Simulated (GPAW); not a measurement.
# N K ELNES/XANES of WN2 (R-3m) from DFT

What does one-electron theory with a core hole give for the N K edge of WN2 (R-3m)?

Main program and level: GPAW 26.7.0; X-ray absorption from dipole matrix elements to empty bands, plane-wave PAW LDA, without spin-orbit coupling.

Most raw output is cut from this account.

## Step 1: Starting point

It takes space group R-3m (No. 166, trigonal). Conventional cell: a = 2.890 Å, b = 2.890 Å, c = 16.400 Å, α = 90.00°, β = 90.00°, γ = 120.00°. W has 6 W at 2.89 Å and 8 N at 2.90 to 3.06 Å nearest. Nearest to N lie 3 N at 1.70 Å and 4 W at 2.90 to 3.06 Å. Farther neighbours and most contacts between anions are not listed.

## Step 2: The field without a hole

A plain self-consistent run shows whether there is a gap, which decides the set-up of the core-hole run.

Contents of scf.py:

```python
import numpy as np
from ase import Atoms
from ase.parallel import parprint, paropen
from gpaw import GPAW, PW, FermiDirac, Mixer, MixerDif, setup_paths
from gpaw.test import gen
setup_paths.insert(0, '.')
gen('N', name='nch1s', xcname='LDA', corehole=(1, 0, 0), write_xml=True)
from gpaw.mpi import world
world.barrier()

atoms = Atoms('WN2',
    cell=[[1.445, 0.83427114, 5.46666667],
     [-1.445, 0.83427114, 5.46666667],
     [0, -1.66854228, 5.46666667]],
    scaled_positions=[[0, 0, 0],
     [0.823, 0.823, 0.823],
     [0.177, 0.177, 0.177]],
    pbc=True)
atoms.calc = calc = GPAW(legacy_gpaw=True, mode=PW(500, force_complex_dtype=True), xc='LDA', setups={1: 'nch1s'},
    kpts={'size': (10, 10, 10), 'gamma': True}, occupations=FermiDirac(0.05),
    charge=0, mixer=Mixer(0.1, 5, 50), maxiter=150,
    convergence={'density': 0.0001, 'eigenstates': 1e-6}, txt='scf.txt')
energy = atoms.get_potential_energy() + calc.get_reference_energy()
ef = calc.get_fermi_level()
out = dict(energy=energy, fermi=ef, forces=atoms.get_forces().tolist())
parprint(f'all-electron energy {energy:.4f} eV, Fermi level {ef:.4f} eV')
ev = np.array([[calc.get_eigenvalues(k, s) for k in range(len(calc.get_ibz_k_points()))] for s in range(calc.get_number_of_spins())])
out['homo'], out['lumo'], out['counts'] = ev[ev < ef].max(), ev[ev > ef].min(), sorted(set((ev < ef).sum((0, 2)).tolist()))
out['filled'] = (ev[:, 0] < ef).sum(1).tolist()
import json
with paropen('out.json', 'w') as f:
    json.dump(out, f)
```

The run is started by

```console
$ OMP_NUM_THREADS=1 mpirun -n 4 gpaw python scf.py
```

The job ended after 47 s (4 MPI ranks of Intel Xeon Platinum 8488C (Sapphire Rapids), shared host; peak memory 0.24 GiB; 3.1 min of CPU time).

The mesh shows no gap, so the system is treated as a metal and the core electron is put at the Fermi level (neutral cell).

## Step 3: Spectrum without a core hole, N atom 2

Without a hole the spectrum is the empty density of states of the right symmetry on the absorber, weighted by matrix elements. It needs only the small cell and serves as the baseline. The data set with a hole of occupation 0 only carries the core orbital.

The absorber has 3 N at 1.70 Å (pyramidal, site symmetry 3m).

Contents of xas.py:

```python
import numpy as np
from ase import Atoms
from ase.parallel import parprint, paropen
from gpaw import GPAW, PW, FermiDirac, Mixer, MixerDif, setup_paths
from gpaw.test import gen
setup_paths.insert(0, '.')
gen('N', name='nch1s', xcname='LDA', corehole=(1, 0, 0), write_xml=True)
from gpaw.mpi import world
world.barrier()

atoms = Atoms('WN2',
    cell=[[1.445, 0.83427114, 5.46666667],
     [-1.445, 0.83427114, 5.46666667],
     [0, -1.66854228, 5.46666667]],
    scaled_positions=[[0, 0, 0],
     [0.823, 0.823, 0.823],
     [0.177, 0.177, 0.177]],
    pbc=True)
atoms.calc = calc = GPAW(legacy_gpaw=True, mode=PW(500, force_complex_dtype=True), xc='LDA', setups={1: 'nch1s'},
    kpts={'size': (14, 14, 14), 'gamma': True}, occupations=FermiDirac(0.1),
    charge=0, mixer=Mixer(0.1, 5, 50), maxiter=150,
    convergence={'density': 0.0001, 'eigenstates': 1e-6}, txt='scf.txt')
energy = atoms.get_potential_energy() + calc.get_reference_energy()
ef = calc.get_fermi_level()
out = dict(energy=energy, fermi=ef, forces=atoms.get_forces().tolist())
parprint(f'all-electron energy {energy:.4f} eV, Fermi level {ef:.4f} eV')
ev = np.array([[calc.get_eigenvalues(k, s) for k in range(len(calc.get_ibz_k_points()))] for s in range(calc.get_number_of_spins())])
out['homo'], out['lumo'], out['counts'] = ev[ev < ef].max(), ev[ev > ef].min(), sorted(set((ev < ef).sum((0, 2)).tolist()))
out['filled'] = (ev[:, 0] < ef).sum(1).tolist()

from ase.units import Ha
from gpaw.xas import dipole_matrix_elements
nb = int(calc.get_number_of_electrons() / 2) + 32
top = nb
nscf = calc.fixed_density(kpts={'size': (10, 10, 10), 'gamma': True},
    convergence={'eigenstates': 1.0}, txt='nscf.txt')
nscf.diagonalize_full_hamiltonian(nbands=nb)
cell = atoms.cell.array
ops = [cell.T @ U.T @ np.linalg.inv(cell.T) for U in nscf.wfs.kd.symmetry.op_scc]
E = np.arange(-25, 34, 0.1)
fwhm = np.interp(E, [4, 25], [0.9, 3.5])
Y, X, zero, highest = 0, 0, 1e9, 1e9
for spin in range(nscf.get_number_of_spins()):
    wfs = nscf.wfs
    mine = wfs.bd.get_slice()  # this rank's bands
    A = dipole_matrix_elements(wfs.setups[1])
    eps = np.zeros((wfs.kd.nibzkpts, nb))
    d = np.zeros((3, A.shape[1], wfs.kd.nibzkpts, nb), complex)
    for kpt in wfs.kpt_u:
        if kpt.s == spin and 1 in kpt.P_ani:
            eps[kpt.k, mine] = kpt.eps_n * Ha
            d[:, :, kpt.k, mine] = (kpt.weight * wfs.nspins / 2) ** 0.5 * np.inner(A, kpt.P_ani[1])
    world.sum(eps)
    world.sum(d)
    T = np.einsum('amkn,bmkn->abkn', d, d.conj()).real
    T = sum(np.einsum('ai,ijkn,bj->abkn', R, T, R) for R in ops) / len(ops)
    empty = eps > ef
    zero, highest = min(zero, eps[empty].min()), min(highest, eps[:, top - 1].min())
    lines = [(eps, T, empty)] if spin == 0 else lines + [(eps, T, empty)]
for eps, T, empty in lines:
    f = np.einsum('aakn->akn', T).reshape(3, -1)
    x = eps.ravel() - zero
    w = np.interp(x, E, fwhm) / 2.35482
    g = np.exp(-0.5 * ((E[:, None] - x) / w) ** 2) / (w * (2 * np.pi) ** 0.5)
    Y = Y + (f * empty.ravel()) @ g.T
    X = X + (f * ~empty.ravel()) @ g.T
out.update(E=E.round(2).tolist(), xas=Y.tolist(), xes=X.tolist(), zero=zero, valid=highest - zero, nk=len(eps), nb=nb)
for i in range(0, len(E), 10):
    parprint(f'{E[i]:7.2f}', *(f'{v:10.3e}' for v in Y[:, i]))
import json
with paropen('out.json', 'w') as f:
    json.dump(out, f)
```

The run is started by

```console
$ OMP_NUM_THREADS=1 mpirun -n 4 gpaw python xas.py
```

Elapsed: 4.3 min, on 4 MPI ranks; peak memory 0.47 GiB; 17 min of CPU time.

The N K spectrum, N atom 2, no core hole (energy from the lowest empty level; intensity scaled to a mean of 1 over the first 20 eV; polarised curves are means over the symmetry-equivalent atoms):

| E (eV) | isotropic | ε ⊥ c | ε ∥ c |
| --- | --- | --- | --- |
| -2.0 | 0.00 | 0.00 | 0.00 |
| -1.5 | 0.00 | 0.00 | 0.00 |
| -1.0 | 0.01 | 0.01 | 0.01 |
| -0.5 | 0.20 | 0.14 | 0.30 |
| 0.0 | 0.92 | 0.59 | 1.56 |
| 0.5 | 1.77 | 1.08 | 3.15 |
| 1.0 | 2.08 | 1.18 | 3.88 |
| 1.5 | 1.82 | 0.87 | 3.72 |
| 2.0 | 1.61 | 1.10 | 2.65 |
| 2.5 | 1.88 | 2.10 | 1.46 |
| 3.0 | 2.27 | 2.86 | 1.08 |
| 3.5 | 2.66 | 3.53 | 0.92 |
| 4.0 | 2.80 | 3.74 | 0.93 |
| 4.5 | 2.62 | 3.58 | 0.69 |
| 5.0 | 2.70 | 3.73 | 0.64 |
| 5.5 | 2.98 | 4.17 | 0.59 |
| 6.0 | 2.54 | 3.59 | 0.44 |
| 6.5 | 1.36 | 1.87 | 0.34 |
| 7.0 | 0.56 | 0.66 | 0.36 |
| 7.5 | 0.37 | 0.34 | 0.43 |
| 8.0 | 0.38 | 0.32 | 0.50 |
| 8.5 | 0.38 | 0.30 | 0.53 |
| 9.0 | 0.33 | 0.25 | 0.49 |
| 9.5 | 0.27 | 0.20 | 0.41 |
| 10.0 | 0.23 | 0.18 | 0.32 |
| 10.5 | 0.22 | 0.20 | 0.25 |
| 11.0 | 0.24 | 0.25 | 0.21 |
| 11.5 | 0.31 | 0.36 | 0.20 |
| 12.0 | 0.41 | 0.52 | 0.21 |
| 12.5 | 0.54 | 0.68 | 0.24 |
| 13.0 | 0.63 | 0.80 | 0.30 |
| 13.5 | 0.65 | 0.80 | 0.34 |
| 14.0 | 0.59 | 0.71 | 0.36 |
| 14.5 | 0.50 | 0.57 | 0.36 |
| 15.0 | 0.40 | 0.42 | 0.35 |
| 15.5 | 0.32 | 0.30 | 0.36 |
| 16.0 | 0.27 | 0.21 | 0.40 |
| 16.5 | 0.26 | 0.16 | 0.47 |
| 17.0 | 0.28 | 0.14 | 0.57 |
| 17.5 | 0.32 | 0.14 | 0.67 |
| 18.0 | 0.36 | 0.16 | 0.75 |
| 18.5 | 0.40 | 0.19 | 0.81 |
| 19.0 | 0.43 | 0.22 | 0.85 |
| 19.5 | 0.45 | 0.24 | 0.85 |
| 20.0 | 0.44 | 0.25 | 0.83 |
| 20.5 | 0.42 | 0.25 | 0.78 |
| 21.0 | 0.40 | 0.24 | 0.73 |
| 21.5 | 0.39 | 0.24 | 0.69 |
| 22.0 | 0.38 | 0.24 | 0.66 |
| 22.5 | 0.38 | 0.25 | 0.63 |
| 23.0 | 0.37 | 0.26 | 0.59 |
| 23.5 | 0.36 | 0.26 | 0.56 |
| 24.0 | 0.35 | 0.26 | 0.52 |
| 24.5 | 0.34 | 0.26 | 0.49 |
| 25.0 | 0.33 | 0.25 | 0.48 |
| 25.5 | 0.32 | 0.25 | 0.46 |
| 26.0 | 0.33 | 0.27 | 0.45 |
| 26.5 | 0.34 | 0.29 | 0.44 |
| 27.0 | 0.36 | 0.33 | 0.43 |
| 27.5 | 0.38 | 0.36 | 0.42 |
| 28.0 | 0.41 | 0.40 | 0.41 |
| 28.5 | 0.43 | 0.43 | 0.41 |
| 29.0 | 0.44 | 0.46 | 0.40 |
| 29.5 | 0.45 | 0.47 | 0.39 |
| 30.0 | 0.45 | 0.48 | 0.38 |
| 30.5 | 0.44 | 0.48 | 0.37 |
| 31.0 | 0.44 | 0.48 | 0.35 |
| 31.5 | 0.43 | 0.47 | 0.33 |
| 32.0 | 0.41 | 0.46 | 0.32 |

Main maxima below 24 eV (height): 0.9 eV (2.08), 3.9 eV (2.81), 5.6 eV (2.98), 13.4 eV (0.65) and 19.6 eV (0.45). A K edge sees empty p states on the absorber.

The same matrix elements for filled bands give the N K emission of N atom 2 (ground-state approximation; energy from the lowest empty level, largest value 1):

| E (eV) | emission |
| --- | --- |
| -24.00 | 0.00 |
| -23.25 | 0.00 |
| -22.50 | 0.00 |
| -21.75 | 0.00 |
| -21.00 | 0.00 |
| -20.25 | 0.00 |
| -19.50 | 0.01 |
| -18.75 | 0.02 |
| -18.00 | 0.03 |
| -17.25 | 0.04 |
| -16.50 | 0.03 |
| -15.75 | 0.01 |
| -15.00 | 0.05 |
| -14.25 | 0.10 |
| -13.50 | 0.07 |
| -12.75 | 0.08 |
| -12.00 | 0.05 |
| -11.25 | 0.07 |
| -10.50 | 0.03 |
| -9.75 | 0.07 |
| -9.00 | 0.25 |
| -8.25 | 0.43 |
| -7.50 | 0.81 |
| -6.75 | 0.98 |
| -6.00 | 0.77 |
| -5.25 | 0.57 |
| -4.50 | 0.27 |
| -3.75 | 0.27 |
| -3.00 | 0.49 |
| -2.25 | 0.50 |
| -1.50 | 0.61 |
| -0.75 | 0.69 |
| 0.00 | 0.35 |
| 0.75 | 0.02 |
| 1.50 | 0.00 |
| 2.25 | 0.00 |
| 3.00 | 0.00 |

Emission maxima: -14.2 eV (0.11), -7.0 eV (1.00) and -0.8 eV (0.70).

## Step 4: Reference energy of the supercell

The photon energy needs a difference of total energies, so the cell and mesh of the coming hole run are first run without a hole.

Edit scf.py of step 2 so:

```diff
@@ -10,12 +10,21 @@
 
-atoms = Atoms('WN2',
-    cell=[[1.445, 0.83427114, 5.46666667],
-     [-1.445, 0.83427114, 5.46666667],
-     [0, -1.66854228, 5.46666667]],
+atoms = Atoms('W4N8',
+    cell=[[5.78, 0, 0],
+     [2.89, -5.00562683, 0],
+     [2.89, 1.66854228, -5.46666667]],
     scaled_positions=[[0, 0, 0],
-     [0.823, 0.823, 0.823],
-     [0.177, 0.177, 0.177]],
+     [0, 0.5, 0],
+     [0.5, 0, 0],
+     [0.5, 0.5, 0],
+     [0.646, 0.177, 0.531],
+     [0.646, 0.677, 0.531],
+     [0.146, 0.177, 0.531],
+     [0.146, 0.677, 0.531],
+     [0.354, 0.823, 0.469],
+     [0.354, 0.323, 0.469],
+     [0.854, 0.823, 0.469],
+     [0.854, 0.323, 0.469]],
     pbc=True)
-atoms.calc = calc = GPAW(legacy_gpaw=True, mode=PW(500, force_complex_dtype=True), xc='LDA', setups={1: 'nch1s'},
-    kpts={'size': (10, 10, 10), 'gamma': True}, occupations=FermiDirac(0.05),
+atoms.calc = calc = GPAW(legacy_gpaw=True, mode=PW(500, force_complex_dtype=True), xc='LDA', setups={4: 'nch1s'},
+    kpts={'size': (5, 5, 5), 'gamma': True}, occupations=FermiDirac(0.1),
     charge=0, mixer=Mixer(0.1, 5, 50), maxiter=150,
```

The run is started by

```console
$ OMP_NUM_THREADS=1 mpirun -n 4 gpaw python scf.py
```

Elapsed: 80 s, on 4 MPI ranks; peak memory 0.33 GiB; 5.3 min of CPU time.

Reference energy: -1765917.584 eV with the cores included.

## Step 5: Spectrum with XCH, N atom 2

The holes are 5.8 Å apart. In GPAW the data set carries the hole's charge, so charge=0 means a charged cell and charge=-1 a neutral one. The excited electron is kept in the cell, where it fills the lowest empty states and screens the hole. After the field has converged, empty bands are computed with the density fixed and the dipole matrix elements are summed.

Edit xas.py of step 3 so:

```diff
@@ -6,3 +6,3 @@
 setup_paths.insert(0, '.')
-gen('N', name='nch1s', xcname='LDA', corehole=(1, 0, 0), write_xml=True)
+gen('N', name='fch1s', xcname='LDA', corehole=(1, 0, 1), write_xml=True)
 from gpaw.mpi import world
@@ -10,13 +10,22 @@
 
-atoms = Atoms('WN2',
-    cell=[[1.445, 0.83427114, 5.46666667],
-     [-1.445, 0.83427114, 5.46666667],
-     [0, -1.66854228, 5.46666667]],
+atoms = Atoms('W4N8',
+    cell=[[5.78, 0, 0],
+     [2.89, -5.00562683, 0],
+     [2.89, 1.66854228, -5.46666667]],
     scaled_positions=[[0, 0, 0],
-     [0.823, 0.823, 0.823],
-     [0.177, 0.177, 0.177]],
+     [0, 0.5, 0],
+     [0.5, 0, 0],
+     [0.5, 0.5, 0],
+     [0.646, 0.177, 0.531],
+     [0.646, 0.677, 0.531],
+     [0.146, 0.177, 0.531],
+     [0.146, 0.677, 0.531],
+     [0.354, 0.823, 0.469],
+     [0.354, 0.323, 0.469],
+     [0.854, 0.823, 0.469],
+     [0.854, 0.323, 0.469]],
     pbc=True)
-atoms.calc = calc = GPAW(legacy_gpaw=True, mode=PW(500, force_complex_dtype=True), xc='LDA', setups={1: 'nch1s'},
-    kpts={'size': (14, 14, 14), 'gamma': True}, occupations=FermiDirac(0.1),
-    charge=0, mixer=Mixer(0.1, 5, 50), maxiter=150,
+atoms.calc = calc = GPAW(legacy_gpaw=True, mode=PW(500, force_complex_dtype=True), xc='LDA', setups={4: 'fch1s'},
+    kpts={'size': (5, 5, 5), 'gamma': True}, occupations=FermiDirac(0.1),
+    charge=-1, mixer=Mixer(0.1, 5, 50), maxiter=150,
     convergence={'density': 0.0001, 'eigenstates': 1e-6}, txt='scf.txt')
@@ -32,10 +41,9 @@
 from gpaw.xas import dipole_matrix_elements
-nb = int(calc.get_number_of_electrons() / 2) + 32
-top = nb
-nscf = calc.fixed_density(kpts={'size': (10, 10, 10), 'gamma': True},
-    convergence={'eigenstates': 1.0}, txt='nscf.txt')
-nscf.diagonalize_full_hamiltonian(nbands=nb)
+nb = int(calc.get_number_of_electrons() / 2) + 117
+top, nb = nb, nb + 8 + nb // 12
+nscf = calc.fixed_density(kpts={'size': (6, 6, 6), 'gamma': True}, nbands=nb,
+    convergence={'bands': top, 'eigenstates': 5e-3}, maxiter=60, txt='nscf.txt')
 cell = atoms.cell.array
 ops = [cell.T @ U.T @ np.linalg.inv(cell.T) for U in nscf.wfs.kd.symmetry.op_scc]
-E = np.arange(-25, 34, 0.1)
+E = np.arange(-6, 34, 0.1)
 fwhm = np.interp(E, [4, 25], [0.9, 3.5])
@@ -45,3 +53,3 @@
     mine = wfs.bd.get_slice()  # this rank's bands
-    A = dipole_matrix_elements(wfs.setups[1])
+    A = dipole_matrix_elements(wfs.setups[4])
     eps = np.zeros((wfs.kd.nibzkpts, nb))
@@ -49,5 +57,5 @@
     for kpt in wfs.kpt_u:
-        if kpt.s == spin and 1 in kpt.P_ani:
+        if kpt.s == spin and 4 in kpt.P_ani:
             eps[kpt.k, mine] = kpt.eps_n * Ha
-            d[:, :, kpt.k, mine] = (kpt.weight * wfs.nspins / 2) ** 0.5 * np.inner(A, kpt.P_ani[1])
+            d[:, :, kpt.k, mine] = (kpt.weight * wfs.nspins / 2) ** 0.5 * np.inner(A, kpt.P_ani[4])
     world.sum(eps)
```

The run is started by

```console
$ OMP_NUM_THREADS=1 mpirun -n 4 gpaw python xas.py
```

It took 4.4 min on 4 MPI ranks; peak memory 0.7 GiB.

The N K spectrum, N atom 2, excited-electron core hole (neutral cell) (energy from the lowest empty level; intensity scaled to a mean of 1 over the first 20 eV; polarised curves are means over the symmetry-equivalent atoms):

| E (eV) | isotropic | ε ⊥ c | ε ∥ c |
| --- | --- | --- | --- |
| -2.0 | 0.00 | 0.00 | 0.00 |
| -1.0 | 0.02 | 0.02 | 0.01 |
| 0.0 | 1.55 | 1.45 | 1.73 |
| 1.0 | 2.57 | 2.59 | 2.54 |
| 2.0 | 3.81 | 5.04 | 1.35 |
| 3.0 | 3.25 | 4.58 | 0.58 |
| 4.0 | 2.14 | 2.95 | 0.52 |
| 5.0 | 1.35 | 1.78 | 0.49 |
| 6.0 | 0.84 | 1.10 | 0.33 |
| 7.0 | 0.25 | 0.20 | 0.34 |
| 8.0 | 0.28 | 0.18 | 0.49 |
| 9.0 | 0.27 | 0.17 | 0.47 |
| 10.0 | 0.21 | 0.15 | 0.32 |
| 11.0 | 0.23 | 0.23 | 0.22 |
| 12.0 | 0.41 | 0.50 | 0.24 |
| 13.0 | 0.62 | 0.74 | 0.37 |
| 14.0 | 0.56 | 0.62 | 0.44 |
| 15.0 | 0.38 | 0.35 | 0.44 |
| 16.0 | 0.30 | 0.18 | 0.55 |
| 17.0 | 0.35 | 0.13 | 0.79 |
| 18.0 | 0.43 | 0.17 | 0.96 |
| 19.0 | 0.49 | 0.24 | 0.99 |
| 20.0 | 0.49 | 0.27 | 0.91 |
| 21.0 | 0.44 | 0.27 | 0.78 |
| 22.0 | 0.42 | 0.28 | 0.70 |
| 23.0 | 0.41 | 0.30 | 0.62 |
| 24.0 | 0.38 | 0.30 | 0.54 |
| 25.0 | 0.37 | 0.30 | 0.50 |
| 26.0 | 0.39 | 0.34 | 0.49 |
| 27.0 | 0.44 | 0.42 | 0.47 |
| 28.0 | 0.50 | 0.52 | 0.46 |
| 29.0 | 0.54 | 0.59 | 0.46 |
| 30.0 | 0.55 | 0.60 | 0.43 |
| 31.0 | 0.52 | 0.59 | 0.39 |
| 32.0 | 0.49 | 0.55 | 0.36 |

Main maxima below 24 eV (height): 2.4 eV (4.54), 4.2 eV (2.27), 13.3 eV (0.63) and 19.4 eV (0.50). 

The total-energy difference is 402.83 eV. One term is added: -7.76 eV, since the hole is spin-paired here and a spin-polarised one costs that much less in the free atom (computed apart). The photon energy is then 395.07 eV. The functional leaves an error in such absolute values: in the free atom LDA prices this hole 3.5 eV below PBE (computed apart), and PBE is itself good to a few eV.

## Step 6: Reference energy of the cell

The cell and mesh change for the next run, so it gets a reference energy of its own.

Edit scf.py of step 4 so:

```diff
@@ -10,21 +10,12 @@
 
-atoms = Atoms('W4N8',
-    cell=[[5.78, 0, 0],
-     [2.89, -5.00562683, 0],
-     [2.89, 1.66854228, -5.46666667]],
+atoms = Atoms('WN2',
+    cell=[[-2.89, 0, 0],
+     [1.445, -2.50281342, 0],
+     [1.445, 0.83427114, 5.46666667]],
     scaled_positions=[[0, 0, 0],
-     [0, 0.5, 0],
-     [0.5, 0, 0],
-     [0.5, 0.5, 0],
-     [0.646, 0.177, 0.531],
-     [0.646, 0.677, 0.531],
-     [0.146, 0.177, 0.531],
-     [0.146, 0.677, 0.531],
-     [0.354, 0.823, 0.469],
-     [0.354, 0.323, 0.469],
-     [0.854, 0.823, 0.469],
-     [0.854, 0.323, 0.469]],
+     [0.646, 0.823, 0.469],
+     [0.354, 0.177, 0.531]],
     pbc=True)
-atoms.calc = calc = GPAW(legacy_gpaw=True, mode=PW(500, force_complex_dtype=True), xc='LDA', setups={4: 'nch1s'},
-    kpts={'size': (5, 5, 5), 'gamma': True}, occupations=FermiDirac(0.1),
+atoms.calc = calc = GPAW(legacy_gpaw=True, mode=PW(500, force_complex_dtype=True), xc='LDA', setups={1: 'nch1s'},
+    kpts={'size': (8, 8, 8), 'gamma': True}, occupations=FermiDirac(0.1),
     charge=0, mixer=Mixer(0.1, 5, 50), maxiter=150,
```

The run is started by

```console
$ OMP_NUM_THREADS=1 mpirun -n 4 gpaw python scf.py
```

It took 28 s on 4 MPI ranks; peak memory 0.22 GiB; 1.9 min of CPU time.

(Part 1 of 2 ends here.)

[Logs are printed without paths, hosts, clocks, repeated set-up lines and the standing remarks that a program may print on its own settings, such as how far it seeks lower states.]

[Hosts, paths, dates, database ids (printed as entryN), source tags and the programs' standing remarks are cut or masked in the printed files.]

[Lists of maxima count a maximum above −3 eV only where it reaches 4 % of the highest in the window and stands out from its surroundings by 2 % of it (1.5 % where it reaches 55 %); shoulders and weaker maxima are passed over, and of the rest the first, up to two pre-edge ones and the few strongest are named.]
